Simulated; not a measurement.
# Cs2HfF6 (P-3m1): the host for defect calculations

Aim: the runs on the perfect crystal Cs2HfF6 (P-3m1) that a defect calculation needs first.

Method: plane-wave PAW DFT, r2SCAN; relaxation of the defect-free supercell from random displacements, a test of the host's stability.

### Step 1. The structure

It takes space group P-3m1 (No. 164, trigonal). Conventional cell: a = 6.382 Å, b = 6.382 Å, c = 4.984 Å, α = 90.00°, β = 90.00°, γ = 120.00°. Nearest to Cs lie 12 F at 3.11 to 3.30 Å. Nearest to Hf lie 6 F at 2.01 Å. Nearest to F lie 1 Hf at 2.01 Å and 4 Cs at 3.11 to 3.30 Å. F has 1 Hf at 2.01 Å and 4 Cs at 3.11 to 3.30 Å nearest. Farther neighbours and most contacts between anions are not listed.

### Step 2. Defect free supercell relaxed from displaced atoms

The input displaces the atoms at random before the relaxation, so that it can leave a symmetric saddle if there is one.

pristine.rattled/input.yaml reads:

```yaml
crystal:
  lattice:
    - [-9.5729493169, 5.526944865, 4.9844061747]
    - [9.5729493169, -5.526944865, 4.9844061747]
    - [3.1909831056, 5.526944865, -4.9844061747]
  atoms:
    - { symbol: Cs, position: [0.1817607727, 0.015094106, 0.5] }
    - { symbol: Cs, position: [0.1817607727, 0.515094106, 0.0] }
    - { symbol: Cs, position: [0.6817607727, 0.015094106, 0.0] }
    - { symbol: Cs, position: [0.6817607727, 0.515094106, 0.5] }
    - { symbol: Cs, position: [0.3182392273, 0.484905894, 0.5] }
    - { symbol: Cs, position: [0.3182392273, 0.984905894, 0.0] }
    - { symbol: Cs, position: [0.8182392273, 0.484905894, 0.0] }
    - { symbol: Cs, position: [0.8182392273, 0.984905894, 0.5] }
    - { symbol: Hf, position: [0.0, 0.0, 0.0] }
    - { symbol: Hf, position: [0.0, 0.5, 0.5] }
    - { symbol: Hf, position: [0.5, 0.0, 0.5] }
    - { symbol: Hf, position: [0.5, 0.5, 0.0] }
    - { symbol: F, position: [0.4646301737, 0.3132750691, 0.0] }
    - { symbol: F, position: [0.4646301737, 0.8132750691, 0.5] }
    - { symbol: F, position: [0.9646301737, 0.3132750691, 0.5] }
    - { symbol: F, position: [0.9646301737, 0.8132750691, 0.0] }
    - { symbol: F, position: [0.2375975168, 0.3132750691, 0.7729673431] }
    - { symbol: F, position: [0.2375975168, 0.8132750691, 0.2729673431] }
    - { symbol: F, position: [0.7375975168, 0.3132750691, 0.2729673431] }
    - { symbol: F, position: [0.7375975168, 0.8132750691, 0.7729673431] }
    - { symbol: F, position: [0.4646301737, 0.040307726, 0.7270326569] }
    - { symbol: F, position: [0.4646301737, 0.540307726, 0.2270326569] }
    - { symbol: F, position: [0.9646301737, 0.040307726, 0.2270326569] }
    - { symbol: F, position: [0.9646301737, 0.540307726, 0.7270326569] }
    - { symbol: F, position: [0.0353698263, 0.1867249309, 0.0] }
    - { symbol: F, position: [0.0353698263, 0.6867249309, 0.5] }
    - { symbol: F, position: [0.5353698263, 0.1867249309, 0.5] }
    - { symbol: F, position: [0.5353698263, 0.6867249309, 0.0] }
    - { symbol: F, position: [0.2624024832, 0.1867249309, 0.2270326569] }
    - { symbol: F, position: [0.2624024832, 0.6867249309, 0.7270326569] }
    - { symbol: F, position: [0.7624024832, 0.1867249309, 0.7270326569] }
    - { symbol: F, position: [0.7624024832, 0.6867249309, 0.2270326569] }
    - { symbol: F, position: [0.0353698263, 0.459692274, 0.2729673431] }
    - { symbol: F, position: [0.0353698263, 0.959692274, 0.7729673431] }
    - { symbol: F, position: [0.5353698263, 0.459692274, 0.7729673431] }
    - { symbol: F, position: [0.5353698263, 0.959692274, 0.2729673431] }
basis:
  ecutwfc: 500
  xc_grid: 2
hamiltonian:
  xc: r2scan
kpoints:
  mp_grid: { grid: [1, 1, 1] }
scf:
  occupations: { method: fermi_dirac, width: 0.01 }
  max_iter: 100
  lower_state_search: "off"
output:
  forces: true
relax:
  f_tol: 0.015
  max_steps: 120
  random_displacement: { amplitude: 0.06, seed: 68 }
checkpoint:
  write: "../pristine.rattled.run"
  compress: false
  write_wavefunctions: false
  write_every: 100000
```

The run is started by

```
> dft run input.yaml --threads 8 --pin off --max-ram 15073MiB --backend cpu --events-out ev --progress --plain --runs-dir out
```

Numbers of over 12 decimals in the logs are rounded to 6 here.

What it wrote:

```text
[... repeated set-up lines and file paths are left out, and long positions are rounded to six places ...]
Engine: dft, aarch64-unknown-linux-gnu
Pseudopotentials: kind: paw
Pseudopotential: Cs, paw, valence charge 9, recommended cutoff 500 eV (meta_gga), Cs.paw
Pseudopotential: Hf, paw, valence charge 26, recommended cutoff 500 eV (meta_gga), Hf.paw
Pseudopotential: F, paw, valence charge 7, recommended cutoff 500 eV (meta_gga), F.paw
Functional definition: r2SCAN
  parameter k0 = 0.174
  parameter k1 = 0.065
  parameter a1 = 4.9479
  exchange = r2scan_x(k0 = k0, k1 = k1, a1 = a1)
  correlation = r2scan_c
Crystal: 36 atoms, lattice volume = 703.255 Å³
Basis set: ecut = 500 eV, 17837 PW (Γ), exchange–correlation on 180×180×120 points (8 copies of the dense FFT grid, shifted against one another)
Bands: 208, of which v1, the nominal top of the filled ones, is band 172 counted from 1 (171 counted from 0)
Symmetry: 1 space group operations
k-points: 1
Non-local potential: Cs, projectors of the file, l = 0: 3, l = 1: 2, l = 2: 2, l = 3: 2
Non-local potential: Hf, projectors of the file, l = 0: 3, l = 1: 2, l = 2: 2, l = 3: 3
Non-local potential: F, projectors of the file, l = 0: 2, l = 1: 2, l = 2: 1
PAW form: soft (Blöchl's): semilocal exchange-correlation on the pseudo side does not see the compensation charge
PAW frozen core: Cs, regenerated for the run's functional (the file was generated under x = pbe(κ = 0.804, μ = 0.219515), c = pbe(β = 0.066725))
PAW frozen core: Hf, regenerated for the run's functional (the file was generated under x = pbe(κ = 0.804, μ = 0.219515), c = pbe(β = 0.066725))
PAW frozen core: F, regenerated for the run's functional (the file was generated under x = pbe(κ = 0.804, μ = 0.219515), c = pbe(β = 0.066725))
PAW one-centre angular grid: Cs, 302 points (default); XC on 160 Gauss nodes
PAW one-centre angular grid: Hf, 974 points (default); XC on 160 Gauss nodes
PAW one-centre angular grid: F, 302 points (default); XC on 160 Gauss nodes
Initial density: superposition of atomic densities (neutral atoms: chi_scale 0, normalization atom), corrected by the library's trained network
Initial wavefunctions: pseudopotential atomic-orbital guess
Functional: x = r2scan, c = r2scan; τ floored in thin density (d = 2e-4 eV/Å³)
SCF iter   1: F=-127917.115119 eV  HF=-127917.015020 eV  |F-HF|=1.00e-1  |Δ(HF+E_count)|=         —  Δρ=8.34e-3  dr2=4.90e-1  dr2_τ=1.10e0  ethr=1.77e-3  ⟨swp⟩=6.0  Hψ=759  notcnv=0  defer=13
preconditioner: auto → Resta (q_TF=auto, 2.422 Å⁻¹)  ε∞=3.2  [insulator: Δε(μ)=8.025 eV  Ē_g=16.681 eV  σ=0.010 eV  W_gap=1.00  n_scr=174 (ndim 8)  ℏωp=24.7 eV  f_vac=0.116  D(μ)=0.00/eV (n_scr^D=0)  ε∞_Penn≈3.2]
SCF iter   2: F=-127917.386933 eV  HF=-127917.402014 eV  |F-HF|=1.51e-2  |Δ(HF+E_count)|=   3.87e-1  Δρ=3.58e-3  dr2=4.76e-2  dr2_τ=1.44e-2  ethr=1.43e-4  ⟨swp⟩=3.0  Hψ=427  notcnv=0  defer=26
SCF iter   3: F=-127917.394663 eV  HF=-127917.399592 eV  |F-HF|=4.93e-3  |Δ(HF+E_count)|=   2.42e-3  Δρ=1.68e-3  dr2=1.18e-2  dr2_τ=1.76e-3  ethr=1.38e-5  ⟨swp⟩=2.0  Hψ=320  notcnv=0  defer=18
automatic band count: iteration 3 solves 200 bands in place of 208: the levels show a gap, and the empty bands left out lie too high to hold charge; the band table lists the bands solved (type scf.n_extra_bands for more)
SCF iter   4: F=-127917.396343 eV  HF=-127917.397235 eV  |F-HF|=8.92e-4  |Δ(HF+E_count)|=   2.36e-3  Δρ=2.44e-4  dr2=4.28e-4  dr2_τ=1.11e-4  ethr=3.43e-6  ⟨swp⟩=2.0  Hψ=368  notcnv=0  defer=18
SCF iter   5: F=-127917.398210 eV  HF=-127917.398222 eV  |F-HF|=1.15e-5  |Δ(HF+E_count)|=   9.87e-4  Δρ=1.62e-4  dr2=1.39e-4  dr2_τ=1.88e-5  ethr=1.25e-7  ⟨swp⟩=2.0  Hψ=354  notcnv=0  defer=18
SCF iter   6: F=-127917.398250 eV  HF=-127917.398250 eV  |F-HF|=5.38e-7  |Δ(HF+E_count)|=   2.76e-5  Δρ=3.47e-5  dr2=8.28e-6  dr2_τ=9.02e-7  ethr=4.03e-8  ⟨swp⟩=2.0  Hψ=299  notcnv=0  defer=18
SCF iter   7: F=-127917.398253 eV  HF=-127917.398253 eV  |F-HF|=4.60e-7  |Δ(HF+E_count)|=   3.55e-6  Δρ=1.72e-5  dr2=1.40e-6  dr2_τ=1.41e-7  ethr=1.64e-9  ⟨swp⟩=4.0  Hψ=624  notcnv=0
SCF 1 converged in 7 iterations: F = -127917.398253 eV  dr2 = 1.40e-6
  greatest PAW one-centre occupation: 0.999 electrons in one spin orbital (limit 2), on the Hf atom at site 8 (counted from 0), in its partial waves of l = 3
relax step   1: F+E_penalty+E_count = -127917.39825261 eV  Δ(F+E_penalty+E_count) = +0.000e0 eV  max|allowed force component| = 1.734e0 eV/Å  Δτ_max = 0.0000 Å  (7 SCF iters, dr2 threshold 5.63e-6 eV, accepted)
[... the SCF cycles and remarks between the steps are left out from here to the last step ...]
relax step   2: F+E_penalty+E_count = -127917.84986750 eV  Δ(F+E_penalty+E_count) = -4.516e-1 eV  max|allowed force component| = 3.755e-1 eV/Å  Δτ_max = 0.1949 Å  (7 SCF iters, dr2 threshold 1.00e-4 eV, accepted)
relax step   3: F+E_penalty+E_count = -127917.98420823 eV  Δ(F+E_penalty+E_count) = -1.343e-1 eV  max|allowed force component| = 1.769e-2 eV/Å  Δτ_max = 0.1462 Å  (7 SCF iters, dr2 threshold 8.81e-6 eV, accepted)
relax step   4: F+E_penalty+E_count = -127917.98420937 eV  Δ(F+E_penalty+E_count) = -1.141e-6 eV  max|allowed force component| = 1.751e-2 eV/Å  Δτ_max = 0.0000 Å  (4 SCF iters, accepted)
relax step   5: F+E_penalty+E_count = -127917.97516856 eV  Δ(F+E_penalty+E_count) = +9.041e-3 eV  max|allowed force component| = 5.439e-2 eV/Å  Δτ_max = 0.0304 Å  (8 SCF iters, rejected (line search))
relax step   6: F+E_penalty+E_count = -127917.98504414 eV  Δ(F+E_penalty+E_count) = -8.348e-4 eV  max|allowed force component| = 1.646e-2 eV/Å  Δτ_max = 0.0094 Å  (7 SCF iters, accepted)
relax step   7: F+E_penalty+E_count = -127917.98522551 eV  Δ(F+E_penalty+E_count) = -1.814e-4 eV  max|allowed force component| = 1.213e-3 eV/Å  Δτ_max = 0.0074 Å  (5 SCF iters, dr2 threshold 2.39e-7 eV, accepted)
iter 1 solved again at ethr=6.52e-11 eV; its pass at ethr=3.10e-3 eV (dr2=2.24e-7 eV) is discarded
SCF iter   1: F=-127917.985226 eV  HF=-127917.985226 eV  |F-HF|=3.83e-8  |Δ(HF+E_count)|=         —  Δρ=7.20e-6  dr2=2.25e-7  dr2_τ=3.30e-8  ethr=6.52e-11  ⟨swp⟩=1.0  Hψ=472  notcnv=0  defer=24
automatic band count: iteration 1 solves 200 bands in place of 208: the levels show a gap, and the empty bands left out lie too high to hold charge; the band table lists the bands solved (type scf.n_extra_bands for more)
SCF iter   2: F=-127917.985226 eV  HF=-127917.985226 eV  |F-HF|=4.15e-9  |Δ(HF+E_count)|=   1.86e-8  Δρ=3.52e-6  dr2=6.30e-8  dr2_τ=4.85e-9  ethr=2.91e-11  ⟨swp⟩=3.0  Hψ=677  notcnv=0
SCF 8 converged in 2 iterations: F = -127917.985226 eV  dr2 = 6.30e-8
relax step   8: F+E_penalty+E_count = -127917.98522556 eV  Δ(F+E_penalty+E_count) = -5.361e-8 eV  max|allowed force component| = 1.266e-3 eV/Å  Δτ_max = 0.0000 Å  (2 SCF iters, accepted)
iter 1 solved again at ethr=1.83e-11 eV; its pass at ethr=3.10e-3 eV (dr2=6.31e-8 eV) is discarded
SCF iter   1: F=-127917.985226 eV  HF=-127917.985226 eV  |F-HF|=4.07e-9  |Δ(HF+E_count)|=         —  Δρ=3.52e-6  dr2=6.30e-8  dr2_τ=4.86e-9  ethr=1.83e-11  ⟨swp⟩=1.0  Hψ=648  notcnv=0  defer=32
SCF iter   2: F=-127917.985226 eV  HF=-127917.985226 eV  |F-HF|=2.74e-9  |Δ(HF+E_count)|=   2.53e-9  Δρ=1.84e-6  dr2=2.21e-8  dr2_τ=1.22e-9  ethr=1.83e-11  ⟨swp⟩=3.0  Hψ=556  notcnv=0
SCF 9 converged in 2 iterations: F = -127917.985226 eV  dr2 = 2.21e-8
SCF converged after 2 iterations
Free energy (F): -127917.985226 eV
Harris-Foulkes:  -127917.985226 eV  (|F-HF|=2.74e-9)
Internal energy: -127917.985226 eV  (E = F + TS)
E sigma→0 (E₀):  -127917.985226 eV
Fermi energy:    6.022314 eV
--- Per-component energies (eV) ---
  E_band       = -2534.253419
  E_kinetic    = 7813.634035
  E_local      = -55377.223425  (includes V_loc(G=0)·N_el)
  E_nonlocal   = -3007.349684
  E_hartree    = 24460.403601
  E_xc         = -4344.045331
  E_vxc        = -5078.445468  (∫ρ·V_xc dr)
  E_paw        = -73422.527938  (= ΣΔE_a)
  E_vpaw       = 3874.344007  (= ΣTr[D̂ρ^β])
  E_aug_tail   = 0.025402  (compensation charges beyond the density's cutoff)
  E_vtau       = 319.952985  (kinetic-family band-sum trace: ∫τ·v_τ [+ j·A + Jᵃ·Aᵃ] dr)
  E_ewald      = -24041.833610
  E_core_change = 0.931725  (= ΣΔE_core)
  E_smearing   = -0.000000  (= −TS)
  E_closure    = -0.000000  (closes the sum)
  Σ components = -127917.985226   (vs F -127917.985226, Δ=0.00e0)
--- Forces (eV/Å), atoms counted from 1 ---
  atom   1  Cs     0.00032242    -0.00007104    -0.00041908
  atom   2  Cs    -0.00095585     0.00053107     0.00031540
  atom   3  Cs    -0.00069152     0.00045259    -0.00067346
  atom   4  Cs     0.00056729    -0.00017550    -0.00002878
  atom   5  Cs     0.00020523    -0.00039176    -0.00006314
  atom   6  Cs     0.00055580    -0.00026622    -0.00009192
  atom   7  Cs     0.00054730    -0.00019675     0.00022463
  atom   8  Cs    -0.00029682    -0.00010152     0.00096034
  atom   9  Hf    -0.00077409     0.00097209    -0.00025485
  atom  10  Hf     0.00083474    -0.00073350    -0.00085306
  atom  11  Hf     0.00090901    -0.00034361     0.00070865
  atom  12  Hf    -0.00091602     0.00057529    -0.00003778
  atom  13  F     -0.00016547    -0.00009693    -0.00033518
  atom  14  F     -0.00009939    -0.00020957    -0.00025154
  atom  15  F     -0.00071978     0.00057371    -0.00031596
  atom  16  F      0.00007769     0.00052593    -0.00051352
  atom  17  F     -0.00022806     0.00003550    -0.00007755
  atom  18  F     -0.00087458    -0.00009441     0.00007535
  atom  19  F     -0.00063441     0.00063777     0.00073569
  atom  20  F     -0.00036209    -0.00058473     0.00005076
  atom  21  F     -0.00071976     0.00110358     0.00016577
  atom  22  F      0.00014308     0.00019531     0.00113900
  atom  23  F     -0.00004909    -0.00009622     0.00043341
  atom  24  F     -0.00048323     0.00073500     0.00034785
  atom  25  F      0.00057188     0.00010068     0.00040136
  atom  26  F     -0.00048040     0.00010667     0.00080447
  atom  27  F     -0.00048828    -0.00014712    -0.00026297
  atom  28  F      0.00087876    -0.00070453     0.00025348
  atom  29  F      0.00041954    -0.00042968    -0.00071629
  atom  30  F      0.00062079     0.00027678    -0.00046151
  atom  31  F      0.00032416    -0.00030606     0.00035686
  atom  32  F      0.00042091    -0.00040537     0.00002066
  atom  33  F      0.00032975    -0.00060619    -0.00130485
  atom  34  F      0.00021269    -0.00070014    -0.00040270
  atom  35  F      0.00005787    -0.00065466    -0.00030357
  atom  36  F      0.00051061    -0.00023058     0.00040710
  max |Σ_I F_I| component: 7.24e-4 eV/Å
--- Relaxed structure (8 steps of the walk, 7 accepted, 0 SCFs on fresh bases) ---
  F+E_penalty+E_count = -127917.98522556 eV   max|allowed force component| = 1.266e-3 eV/Å
  atoms:
    - { symbol: Cs, position: [0.183077, 0.015473, 0.500275] }
    - { symbol: Cs, position: [0.182994, 0.515438, 0.000248] }
    - { symbol: Cs, position: [0.683103, 0.015514, 0.000316] }
    - { symbol: Cs, position: [0.683113, 0.515461, 0.500310] }
    - { symbol: Cs, position: [0.319916, 0.485268, 0.500365] }
    - { symbol: Cs, position: [0.319875, 0.985249, 0.000291] }
    - { symbol: Cs, position: [0.819818, 0.485217, 0.000243] }
    - { symbol: Cs, position: [0.819805, 0.985201, 0.500309] }
    - { symbol: Hf, position: [0.001506, 0.000398, 0.000312] }
    - { symbol: Hf, position: [0.001494, 0.500393, 0.500250] }
    - { symbol: Hf, position: [0.501408, 0.000296, 0.500275] }
    - { symbol: Hf, position: [0.501449, 0.500339, 0.000337] }
    - { symbol: F, position: [0.465767, 0.313415, 0.000291] }
    - { symbol: F, position: [0.465722, 0.813396, 0.500330] }
    - { symbol: F, position: [0.965728, 0.313428, 0.500208] }
    - { symbol: F, position: [0.965809, 0.813460, 0.000246] }
    - { symbol: F, position: [0.239206, 0.313505, 0.772907] }
    - { symbol: F, position: [0.239153, 0.813486, 0.272931] }
    - { symbol: F, position: [0.739213, 0.313471, 0.272830] }
    - { symbol: F, position: [0.739228, 0.813488, 0.772953] }
    - { symbol: F, position: [0.466422, 0.040790, 0.727556] }
    - { symbol: F, position: [0.466415, 0.540686, 0.227606] }
    - { symbol: F, position: [0.966591, 0.040839, 0.227681] }
    - { symbol: F, position: [0.966539, 0.540810, 0.727588] }
    - { symbol: F, position: [0.037123, 0.187266, 0.000275] }
    - { symbol: F, position: [0.037085, 0.687265, 0.500284] }
    - { symbol: F, position: [0.537245, 0.187300, 0.500292] }
    - { symbol: F, position: [0.537242, 0.687327, 0.000426] }
    - { symbol: F, position: [0.263782, 0.187283, 0.227683] }
    - { symbol: F, position: [0.263757, 0.687265, 0.727613] }
    - { symbol: F, position: [0.763662, 0.187151, 0.727705] }
    - { symbol: F, position: [0.763707, 0.687207, 0.227767] }
    - { symbol: F, position: [0.036502, 0.460020, 0.272962] }
    - { symbol: F, position: [0.036460, 0.959975, 0.772982] }
    - { symbol: F, position: [0.536441, 0.459928, 0.773036] }
    - { symbol: F, position: [0.536277, 0.959736, 0.272890] }
```

Wall time 64 s (8 threads of Arm Neoverse N1, shared host); peak memory 1.3 GiB.

Relaxation path:

```csv
step,energy less that of the first step (eV),largest force component (eV/Å)
1,0.0000,1.7335
2,-0.4516,0.3755
3,-0.5860,0.0177
4,-0.5860,0.0175
5,-0.5769,0.0544
6,-0.5868,0.0165
7,-0.5870,0.0012
8,-0.5870,0.0013
```

Relaxation step 5 was tried and not accepted.

The relaxation ends 16 meV an atom lower than the displaced start, with a largest force component of 0.0013 eV/Å.

### Step 3. What came out

- symmetric supercell less the displaced and relaxed one: 0.000 eV

In words: The energy fell by 0.587 eV from the randomly displaced start; the atoms end within 0.005 Å of the sites as typed, once the mean shift is taken out. The displaced cell ends within 0.01 eV of the symmetric one, so no lower structure shows in this supercell. All at zero temperature.

[Logs are printed without paths, hosts, clocks, repeated set-up lines and the standing remarks that a program may print on its own settings, such as how far it seeks lower states.]

[Hosts, paths, dates, database ids (printed as entryN), source tags and the programs' standing remarks are cut or masked in the printed files.]

[Runs of the host that timed out are not shown.]

[For some hosts the program warned that the k-mesh of the response run may be too coarse for force constants and the static dielectric constant; such warnings are not always shown.]
